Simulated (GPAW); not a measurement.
# Cu2Se (Berzelianite, F-43m): the Cu K absorption edge, part 2 of 3

What does one-electron theory with a core hole give for the Cu K edge of Cu2Se (Berzelianite, F-43m)?

GPAW 26.7.0; X-ray absorption from dipole matrix elements to empty bands, plane-wave PAW PBE.

So far. Step 4 (Spectrum without a core hole, Cu atom 3): Main maxima below 30 eV (height): 1.6 eV (0.36), 5.0 eV (1.26), 8.0 eV (0.91), 12.0 eV (1.59), 17.4 eV (1.38) and 26.8 eV (1.13). 

The database entry behind the starting cell is an old determination (1945), so it need not match the best structure at ambient conditions.

## 6. Spectrum with XCH, Cu atom 2

The holes are 7.2 Å apart. In GPAW the data set carries the hole's charge, so charge=0 means a charged cell and charge=-1 a neutral one. The excited electron is kept in the cell, where it fills the lowest empty states and screens the hole. After the field has converged, empty bands are computed with the density fixed and the dipole matrix elements are summed.

xas.py reads:

```python
import numpy as np
from ase import Atoms
from ase.parallel import parprint, paropen
from gpaw import GPAW, PW, FermiDirac, Mixer, MixerDif, setup_paths
from gpaw.test import gen
setup_paths.insert(0, '.')
gen('Cu', name='fch1s', xcname='PBE', corehole=(1, 0, 1), write_xml=True)
from gpaw.mpi import world
world.barrier()

atoms = Atoms('Se6Cu12',
    cell=[[2.92, 5.84, 2.92],
     [5.84, -2.92, -2.92],
     [2.92, 2.92, -5.84]],
    scaled_positions=[[0, 0, 0],
     [0.5, 0.16666667, 0.16666667],
     [0, 0.33333333, 0.33333333],
     [0.5, 0.5, 0.5],
     [0, 0.66666667, 0.66666667],
     [0.5, 0.83333333, 0.83333333],
     [0.75, 0.25, 0.75],
     [0.25, 0.41666667, 0.91666667],
     [0.75, 0.58333333, 0.08333333],
     [0.25, 0.75, 0.25],
     [0.75, 0.91666667, 0.41666667],
     [0.25, 0.08333333, 0.58333333],
     [0.125, 0.375, 0.625],
     [0.625, 0.54166667, 0.79166667],
     [0.125, 0.70833333, 0.95833333],
     [0.625, 0.875, 0.125],
     [0.125, 0.04166667, 0.29166667],
     [0.625, 0.20833333, 0.45833333]],
    pbc=True)
atoms.calc = calc = GPAW(legacy_gpaw=True, mode=PW(430), xc='PBE', setups={6: 'fch1s'},
    kpts={'size': (4, 4, 4), 'gamma': True}, occupations=FermiDirac(0.1),
    charge=-1, mixer=Mixer(0.1, 5, 50), maxiter=150,
    convergence={'density': 0.0001}, txt='scf.txt')
energy = atoms.get_potential_energy() + calc.get_reference_energy()
ef = calc.get_fermi_level()
out = dict(energy=energy, fermi=ef, forces=atoms.get_forces().tolist())
parprint(f'all-electron energy {energy:.4f} eV, Fermi level {ef:.4f} eV')
ev = np.array([[calc.get_eigenvalues(k, s) for k in range(len(calc.get_ibz_k_points()))] for s in range(calc.get_number_of_spins())])
out['homo'], out['lumo'], out['counts'] = ev[ev < ef].max(), ev[ev > ef].min(), sorted(set((ev < ef).sum((0, 2)).tolist()))
out['filled'] = (ev[:, 0] < ef).sum(1).tolist()

from ase.units import Ha
from gpaw.xas import dipole_matrix_elements
nb = int(calc.get_number_of_electrons() / 2) + 180
top, nb = nb, nb + 8 + nb // 12
nscf = calc.fixed_density(kpts={'size': (4, 5, 5), 'gamma': True}, nbands=nb,
    convergence={'bands': top, 'eigenstates': 1e-5}, maxiter=60, txt='nscf.txt')
cell = atoms.cell.array
ops = [cell.T @ U.T @ np.linalg.inv(cell.T) for U in nscf.wfs.kd.symmetry.op_scc]
E = np.arange(-6, 34, 0.1)
fwhm = np.interp(E, [4, 25], [1.55, 3.5])
Y, X, zero, highest = 0, 0, 1e9, 1e9
for spin in range(nscf.get_number_of_spins()):
    wfs = nscf.wfs
    A = dipole_matrix_elements(wfs.setups[6])
    eps = np.zeros((wfs.kd.nibzkpts, nb))
    d = np.zeros((3, A.shape[1], wfs.kd.nibzkpts, nb), complex)
    for kpt in wfs.kpt_u:
        if kpt.s == spin and 6 in kpt.P_ani:
            eps[kpt.k] = kpt.eps_n * Ha
            d[:, :, kpt.k] = (kpt.weight * wfs.nspins / 2) ** 0.5 * np.inner(A, kpt.P_ani[6])
    world.sum(eps)
    world.sum(d)
    T = np.einsum('amkn,bmkn->abkn', d, d.conj()).real
    T = sum(np.einsum('ai,ijkn,bj->abkn', R, T, R) for R in ops) / len(ops)
    empty = eps > ef
    zero, highest = min(zero, eps[empty].min()), min(highest, eps[:, top - 1].min())
    lines = [(eps, T, empty)] if spin == 0 else lines + [(eps, T, empty)]
for eps, T, empty in lines:
    f = np.einsum('aakn->akn', T).reshape(3, -1)
    x = eps.ravel() - zero
    w = np.interp(x, E, fwhm) / 2.35482
    g = np.exp(-0.5 * ((E[:, None] - x) / w) ** 2) / (w * (2 * np.pi) ** 0.5)
    Y = Y + (f * empty.ravel()) @ g.T
    X = X + (f * ~empty.ravel()) @ g.T
out.update(E=E.round(2).tolist(), xas=Y.tolist(), xes=X.tolist(), zero=zero, valid=highest - zero, nk=len(eps), nb=nb)
for i in range(0, len(E), 10):
    parprint(f'{E[i]:7.2f}', *(f'{v:10.3e}' for v in Y[:, i]))
import json
with paropen('out.json', 'w') as f:
    json.dump(out, f)
```

Launch:

```sh
> OMP_NUM_THREADS=1 mpirun -n 4 gpaw python xas.py
```

Numbers of over 12 decimals in the logs are rounded to 6 here.

The log of the run:

```text
Input parameters:
  charge: -1
  convergence: {density: 0.0001}
  kpts: {gamma: True,
         size: (4, 4, 4)}
  maxiter: 150
  mixer: {backend: pulay,
          beta: 0.1,
          method: separate,
          nmaxold: 5,
          weight: 50}
  mode: {ecut: 430.0,
         name: pw}
  occupations: {fixmagmom: False,
                name: fermi-dirac,
                width: 0.1}
  setups: {6: fch1s}
  xc: PBE

Initialize ...

[... PAW data sets ...]

Reference energy: -927861.368148  # eV

Spin-paired calculation

[... convergence settings ...]
Symmetries present (total): 2
  [... symmetry matrices ...]

64 k-points: 4 x 4 x 4 Monkhorst-Pack grid + [1/8,1/8,1/8]
24 k-points in the irreducible part of the Brillouin zone
       k-points in crystal coordinates                weights
   0:     0.00000000    0.00000000    0.00000000          1/64
   1:     0.00000000    0.25000000   -0.25000000          2/64
   2:     0.00000000    0.25000000    0.00000000          4/64
   3:     0.00000000    0.25000000    0.25000000          2/64
   4:     0.00000000    0.50000000    0.00000000          2/64
   5:     0.00000000    0.50000000    0.25000000          4/64
   6:     0.00000000    0.50000000    0.50000000          1/64
   7:     0.25000000   -0.25000000    0.25000000          2/64
   8:     0.25000000    0.00000000    0.00000000          2/64
   9:     0.25000000    0.00000000    0.25000000          4/64
          ...
  23:     0.50000000    0.50000000    0.50000000          1/64

Wave functions: Plane wave expansion
  Cutoff energy: 430.000 eV
  Number of coefficients (min, max): 6004, 6101
  Pulay-stress correction: 0.000000 eV/Ang^3 (de/decut=0.000000)
  Using FFTW library
  Wavefunction extrapolation:
    Improved wavefunction reuse through dual PAW basis

Occupation numbers: Fermi-Dirac:
  width: 0.1000  # eV

Eigensolver
   Davidson(niter=2)

Densities:
  Coarse grid: 35*35*35 grid
  Fine grid: 70*70*70 grid
  Total Charge: 0.000000

Density mixing:
  Method: separate
  Backend: pulay
  Linear mixing parameter: 0.1
  old densities: 5
  Width of damping distribution: 1.1
  Damping of long wavelength oscillations: 50

[... Hamiltonian set-up ...]
Number of atoms: 18
Number of atomic orbitals: 132
Number of bands in calculation: 106
Number of valence electrons: 169
Bands to converge: occupied

... initialized

Initializing position-dependent things.

Density initialized from atomic densities
Creating initial wave functions:
  106 bands from LCAO basis set

                Se     Cu
                    Cu
       Se                Cu
            Cu            Cu
                Cu     Se     Cu
                           Cu
              Se     Cu
                   Cu
                       Cu     Se
                     Se
                          Cu

Atomic positions and initial magnetic moments

Positions:
   0 Se     0.000000    0.000000    0.000000    ( 0.0000,  0.0000,  0.0000)
   1 Se     2.920000    2.920000   -0.000000    ( 0.0000,  0.0000,  0.0000)
   2 Se     2.920000    0.000000   -2.920000    ( 0.0000,  0.0000,  0.0000)
   3 Se     5.840000    2.920000   -2.920000    ( 0.0000,  0.0000,  0.0000)
   4 Se     5.840000   -0.000000   -5.840000    ( 0.0000,  0.0000,  0.0000)
   5 Se     8.760000    2.920000   -5.840000    ( 0.0000,  0.0000,  0.0000)
   6 Cu     5.840000    5.840000   -2.920000    ( 0.0000,  0.0000,  0.0000)
[...]
15 Cu     7.300000    1.460000   -1.460000    ( 0.0000,  0.0000,  0.0000)
  16 Cu     1.460000    1.460000   -1.460000    ( 0.0000,  0.0000,  0.0000)
  17 Cu     4.380000    4.380000   -1.460000    ( 0.0000,  0.0000,  0.0000)

Unit cell:
           periodic     x           y           z      points  spacing
  1. axis:    yes    2.920000    5.840000    2.920000    35     0.1927
  2. axis:    yes    5.840000   -2.920000   -2.920000    35     0.1692
  3. axis:    yes    2.920000    2.920000   -5.840000    35     0.1692

  Lengths:   7.152510   7.152510   7.152510
  Angles:   60.000000  80.405932  99.594068

Effective grid spacing dv^(1/3) = 0.1910

iter:   1   -83.311568
iter:   2   -73.379613   -1.03  -1.23
iter:   3   -71.336768   -1.33  -1.45
iter:   4   -71.131427   -2.38  -1.60
iter:   5   -71.048505   -2.52  -1.72
iter:   6   -71.020654   -2.55  -2.00
iter:   7   -70.971332c  -3.26  -2.46
iter:   8   -70.968762c  -3.61  -2.87
iter:   9   -70.966982c  -4.57  -3.06
iter:  10   -70.966699c  -4.92  -3.33
iter:  11   -70.966679c  -5.64  -3.53
iter:  12   -70.966660c  -5.87  -3.64
iter:  13   -70.966667c  -6.49  -4.00c
iter:  14   -70.966660c  -6.50  -4.17c
iter:  15   -70.966660c  -7.81c -4.47c

Converged after 15 iterations.

Dipole moment: (-4.925333, -3.719252, -4.925333) |e|*Ang

Energy contributions relative to reference atoms: (reference = -927861.368148)

Kinetic:        -47.348550
Potential:      +25.761548
External:        +0.000000
XC:             -50.780279
Entropy (-ST):   -0.094102
Local:           +1.447673
SIC:             +0.000000
--------------------------
Free energy:    -71.013711
Extrapolated:   -70.966660

Showing only first 2 kpts
 Kpt  Band  Eigenvalues  Occupancy
  0    82      6.59934    1.99499
  0    83      6.60806    1.99453
  0    84      6.60932    1.99446
  0    85      7.57381    0.04558

  1    82      6.56467    1.99645
  1    83      6.56817    1.99633
  1    84      7.42340    0.18997
[...]
Fermi level: 7.19798

No gap
No difference between direct/indirect transitions

Forces in eV/Ang:
  0 Se   -0.00637    0.17864   -0.00637
  1 Se   -0.00470    0.00073   -0.19085
  2 Se    0.00733   -0.00624    0.18113
  3 Se    0.00446   -0.19261    0.00446
  4 Se    0.18113   -0.00624    0.00733
  5 Se   -0.19085    0.00073   -0.00470
  6 Cu    0.00969    0.01463    0.00969
[...]
15 Cu   -0.05654    0.06332   -0.05654
 16 Cu    0.00485    0.01026   -0.00887
 17 Cu   -0.06255   -0.05481    0.06890
Scalar-relativistic atomic PBE calculation for Cu (Copper, Z=29)
Core hole in 1s state (1s occupation: 1.0)
600 radial gridpoints.
|------------------------------------------------|
|------------------------------------------------|
[... the atom generator's iteration count ...]

Energy contributions:
-------------------------
Kinetic:    +1339.230883
XC:           -59.085921
Potential:  -2603.275106
-------------------------
Total:      -1323.130144

state      eigenvalue         ekin         rmax
-----------------------------------------------
1s^1.0 :  -337.749668   427.515904        0.034
2s^2.0 :   -41.949698    83.421411        0.192
2p^6.0 :   -37.151166    82.498815        0.153
3s^2.0 :    -4.962940    18.427143        0.596
3p^6.0 :    -3.405141    16.536931        0.594
3d^10.0:    -0.734416    11.206530        0.565
4s^1.0 :    -0.505388     1.738100        2.014
4p^0.0 :    -0.286135     1.009037        2.555
-----------------------------------------------
(units: Bohr and Hartree)

Generating PAW setup
Kinetic energy of the core from tauc = 1236.428728
Cutoffs:
rc(s)=2.200
rc(p)=2.200
rc(d)=2.000
rc(vbar)=1.800
rc(comp)=2.000
rc(nct)=2.200

Kinetic energy of the core states: 1225.427485
Charge: 1.0
Core electrons: 17.0
Valence electrons: 11.0
Pseudo-core charge: 0.261589
Shape function alpha=2.500
Pseudo-electron charge 3.285352
state    eigenvalue         norm
--------------------------------
4s(1) :    -0.505388     1.106958
*s    :     0.494612
4p(0) :    -0.286135     1.011234
*p    :     0.713865
3d(10):    -0.734416     0.191681
*d    :     0.265584
--------------------------------

Diagonalizing with gridspacing h=0.050

state   all-electron     PAW
-------------------------------
4s:      -0.505388    -0.505531
4p:      -0.286135    -0.286235
3d:      -0.734416    -0.734846
*f:                   -0.019789
-------------------------------
all-electron energy -927932.3348 eV, Fermi level 7.1980 eV
[...]
31.00  1.763e-07  1.761e-07  1.763e-07
  32.00  1.715e-07  1.710e-07  1.715e-07
  33.00  1.701e-07  1.693e-07  1.701e-07
```

Run time: 10 min. Hardware: 4 MPI ranks of Arm Neoverse V2, shared host; peak memory 0.85 GiB.

The Cu K spectrum, Cu atom 2, excited-electron core hole (neutral cell) (energy from the lowest empty level; intensity scaled to a mean of 1 over the first 20 eV):

```csv
E (eV),intensity
-2.0,0.00
-1.4,0.00
-0.8,0.02
-0.2,0.11
0.4,0.30
1.0,0.52
1.6,0.62
2.2,0.71
2.8,0.95
3.4,1.28
4.0,1.56
4.6,1.53
5.2,1.24
5.8,1.07
6.4,1.08
7.0,1.11
7.6,1.06
8.2,0.93
8.8,0.85
9.4,0.84
10.0,0.85
10.6,0.86
11.2,0.84
11.8,0.82
12.4,0.80
13.0,0.80
13.6,0.85
14.2,0.91
14.8,0.99
15.4,1.05
16.0,1.09
16.6,1.14
17.2,1.20
17.8,1.27
18.4,1.32
19.0,1.32
19.6,1.25
20.2,1.11
20.8,0.96
21.4,0.83
22.0,0.76
22.6,0.74
23.2,0.74
23.8,0.77
24.4,0.81
25.0,0.85
25.6,0.89
26.2,0.93
26.8,0.96
27.4,0.99
28.0,1.02
28.6,1.05
29.2,1.06
29.8,1.06
30.4,1.04
31.0,1.02
31.6,1.01
```

Main maxima below 30 eV (height): 4.2 eV (1.60), 7.0 eV (1.11), 18.8 eV (1.33) and 29.4 eV (1.06). 

The total-energy difference is 9009.80 eV. One term is added: -29.93 eV, since the hole is spin-paired here and a spin-polarised one costs that much less in the free atom (computed apart). The photon energy is then 8979.86 eV. The tabulated edge of the element is 8979 eV. The functional leaves an error of a few eV in such absolute values.

## 7. Spectrum with XCH, Cu atom 3

The holes are 7.2 Å apart. The excited electron is kept in the cell, where it fills the lowest empty states and screens the hole. After the field has converged, empty bands are computed with the density fixed and the dipole matrix elements are summed.

Changes to xas.py since step 6:

```diff
@@ -33,3 +33,3 @@
     pbc=True)
-atoms.calc = calc = GPAW(legacy_gpaw=True, mode=PW(430), xc='PBE', setups={6: 'fch1s'},
+atoms.calc = calc = GPAW(legacy_gpaw=True, mode=PW(430), xc='PBE', setups={12: 'fch1s'},
     kpts={'size': (4, 4, 4), 'gamma': True}, occupations=FermiDirac(0.1),
@@ -58,3 +58,3 @@
     wfs = nscf.wfs
-    A = dipole_matrix_elements(wfs.setups[6])
+    A = dipole_matrix_elements(wfs.setups[12])
     eps = np.zeros((wfs.kd.nibzkpts, nb))
@@ -62,5 +62,5 @@
     for kpt in wfs.kpt_u:
-        if kpt.s == spin and 6 in kpt.P_ani:
+        if kpt.s == spin and 12 in kpt.P_ani:
             eps[kpt.k] = kpt.eps_n * Ha
-            d[:, :, kpt.k] = (kpt.weight * wfs.nspins / 2) ** 0.5 * np.inner(A, kpt.P_ani[6])
+            d[:, :, kpt.k] = (kpt.weight * wfs.nspins / 2) ** 0.5 * np.inner(A, kpt.P_ani[12])
     world.sum(eps)
```

The log of the run:

```text
Input parameters:
  charge: -1
  convergence: {density: 0.0001}
  kpts: {gamma: True,
         size: (4, 4, 4)}
  maxiter: 150
  mixer: {backend: pulay,
          beta: 0.1,
          method: separate,
          nmaxold: 5,
          weight: 50}
  mode: {ecut: 430.0,
         name: pw}
  occupations: {fixmagmom: False,
                name: fermi-dirac,
                width: 0.1}
  setups: {12: fch1s}
  xc: PBE

[...]
*d    :     0.265584
--------------------------------

Diagonalizing with gridspacing h=0.050

state   all-electron     PAW
-------------------------------
4s:      -0.505388    -0.505531
4p:      -0.286135    -0.286235
3d:      -0.734416    -0.734846
*f:                   -0.019789
-------------------------------
all-electron energy -927931.8943 eV, Fermi level 7.2346 eV
[...]
32.00  1.548e-07  1.555e-07  1.548e-07
  33.00  1.534e-07  1.554e-07  1.534e-07
[key lines of the parts left out:]
Converged after 17 iterations.
Dipole moment: (-5.076048, -4.376558, -5.076048) |e|*Ang
Free energy:    -70.574956
Fermi level: 7.23456
```

The job ended after 10 min (4 MPI ranks; peak memory 0.85 GiB).

The Cu K spectrum, Cu atom 3, excited-electron core hole (neutral cell) (energy from the lowest empty level; intensity scaled to a mean of 1 over the first 20 eV):

```csv
E (eV),intensity
-2.0,0.00
-1.4,0.01
-0.8,0.04
-0.2,0.15
0.4,0.33
1.0,0.45
1.6,0.45
2.2,0.44
2.8,0.59
3.4,0.90
4.0,1.28
4.6,1.32
5.2,0.99
5.8,0.73
6.4,0.72
7.0,0.85
7.6,0.92
8.2,0.88
8.8,0.90
9.4,1.06
10.0,1.28
10.6,1.46
11.2,1.55
11.8,1.51
12.4,1.34
13.0,1.13
13.6,1.01
14.2,1.01
14.8,1.07
15.4,1.14
16.0,1.17
16.6,1.18
17.2,1.17
17.8,1.14
18.4,1.08
19.0,1.01
19.6,0.95
20.2,0.92
20.8,0.91
21.4,0.92
22.0,0.93
22.6,0.94
23.2,0.94
23.8,0.95
24.4,0.96
25.0,0.98
25.6,1.00
26.2,1.00
26.8,1.00
27.4,0.98
28.0,0.96
28.6,0.95
29.2,0.95
29.8,0.96
30.4,0.96
31.0,0.95
31.6,0.94
```

Main maxima below 30 eV (height): 4.4 eV (1.36), 7.6 eV (0.92), 11.4 eV (1.56), 16.6 eV (1.18) and 26.2 eV (1.00). 

The total-energy difference is 9010.24 eV. With the free-atom term of -29.93 eV for this edge, the photon energy is 8980.31 eV.

## 8. Spectrum with HCH, Cu atom 2

The holes are 7.2 Å apart. The data set carries half a charge, which charge=0 leaves uncompensated but for the background. Half a hole is Slater's transition state, a compromise that weakens the attraction. After the field has converged, empty bands are computed with the density fixed and the dipole matrix elements are summed.

Changed against the first core-hole run: core hole from full to half.

Changes to xas.py since step 7:

```diff
@@ -6,3 +6,3 @@
 setup_paths.insert(0, '.')
-gen('Cu', name='fch1s', xcname='PBE', corehole=(1, 0, 1), write_xml=True)
+gen('Cu', name='hch1s', xcname='PBE', corehole=(1, 0, 0.5), write_xml=True)
 from gpaw.mpi import world
@@ -33,5 +33,5 @@
     pbc=True)
-atoms.calc = calc = GPAW(legacy_gpaw=True, mode=PW(430), xc='PBE', setups={12: 'fch1s'},
+atoms.calc = calc = GPAW(legacy_gpaw=True, mode=PW(430), xc='PBE', setups={6: 'hch1s'},
     kpts={'size': (4, 4, 4), 'gamma': True}, occupations=FermiDirac(0.1),
-    charge=-1, mixer=Mixer(0.1, 5, 50), maxiter=150,
+    charge=0, mixer=Mixer(0.1, 5, 50), maxiter=150,
     convergence={'density': 0.0001}, txt='scf.txt')
@@ -58,3 +58,3 @@
     wfs = nscf.wfs
-    A = dipole_matrix_elements(wfs.setups[12])
+    A = dipole_matrix_elements(wfs.setups[6])
     eps = np.zeros((wfs.kd.nibzkpts, nb))
@@ -62,5 +62,5 @@
     for kpt in wfs.kpt_u:
-        if kpt.s == spin and 12 in kpt.P_ani:
+        if kpt.s == spin and 6 in kpt.P_ani:
             eps[kpt.k] = kpt.eps_n * Ha
-            d[:, :, kpt.k] = (kpt.weight * wfs.nspins / 2) ** 0.5 * np.inner(A, kpt.P_ani[12])
+            d[:, :, kpt.k] = (kpt.weight * wfs.nspins / 2) ** 0.5 * np.inner(A, kpt.P_ani[6])
     world.sum(eps)
```

The log of the run:

```text
Input parameters:
  convergence: {density: 0.0001}
  kpts: {gamma: True,
         size: (4, 4, 4)}
  maxiter: 150
  mixer: {backend: pulay,
          beta: 0.1,
          method: separate,
          nmaxold: 5,
          weight: 50}
  mode: {ecut: 430.0,
         name: pw}
  occupations: {fixmagmom: False,
                name: fermi-dirac,
                width: 0.1}
  setups: {6: hch1s}
  xc: PBE

Initialize ...

[...]
*d    :     0.566186
--------------------------------

Diagonalizing with gridspacing h=0.050

state   all-electron     PAW
-------------------------------
4s:      -0.324515    -0.324627
4p:      -0.140477    -0.140534
3d:      -0.433814    -0.434252
*f:                    0.027916
-------------------------------
all-electron energy -932482.5260 eV, Fermi level 6.8203 eV
[...]
32.00  1.796e-07  1.799e-07  1.796e-07
  33.00  1.759e-07  1.762e-07  1.759e-07
[key lines of the parts left out:]
Converged after 16 iterations.
Dipole moment: (-4.930461, -3.914154, -4.930461) |e|*Ang
Free energy:    -69.582856
Fermi level: 6.82028
```

Run time: 10 min. Hardware: 4 MPI ranks; peak memory 0.85 GiB; 40 min of CPU time.

```csv
E (eV),first run,this run
-2.0,0.00,0.00
-1.0,0.01,0.00
0.0,0.16,0.07
1.0,0.52,0.35
2.0,0.67,0.52
3.0,1.06,0.72
4.0,1.56,1.23
5.0,1.34,1.51
6.0,1.06,1.17
7.0,1.11,1.15
8.0,0.98,1.14
9.0,0.84,0.94
10.0,0.85,0.91
11.0,0.85,0.92
12.0,0.81,0.89
13.0,0.80,0.84
14.0,0.89,0.88
15.0,1.01,0.99
16.0,1.09,1.10
17.0,1.18,1.19
18.0,1.29,1.31
19.0,1.32,1.43
20.0,1.16,1.39
21.0,0.91,1.15
22.0,0.76,0.91
23.0,0.74,0.81
24.0,0.78,0.82
25.0,0.85,0.88
26.0,0.91,0.94
27.0,0.97,1.01
28.0,1.02,1.06
29.0,1.06,1.11
30.0,1.05,1.13
31.0,1.02,1.12
32.0,1.00,1.09
```

Against the first run the r.m.s. difference is 13 %. A shift of +0.6 eV leaves 7 %. The highest intensity below 24 eV goes from 4.2 eV (1.60) to 4.8 eV (1.52).

(Part 2 of 3 ends here.)

[Banner, clock and machine lines of the logs are left out without a mark of their own.]

[Logs are printed without paths, hosts, clocks, repeated set-up lines and the standing remarks that a program may print on its own settings, such as how far it seeks lower states.]

[Hosts, paths, dates, database ids (printed as entryN), source tags and the programs' standing remarks are cut or masked in the printed files.]

[Lists of maxima count a maximum above −3 eV only where it reaches 4 % of the highest in the window and stands out from its surroundings by 2 % of it (1.5 % where it reaches 55 %); shoulders and weaker maxima are passed over, and of the rest the first, up to two pre-edge ones and the few strongest are named.]
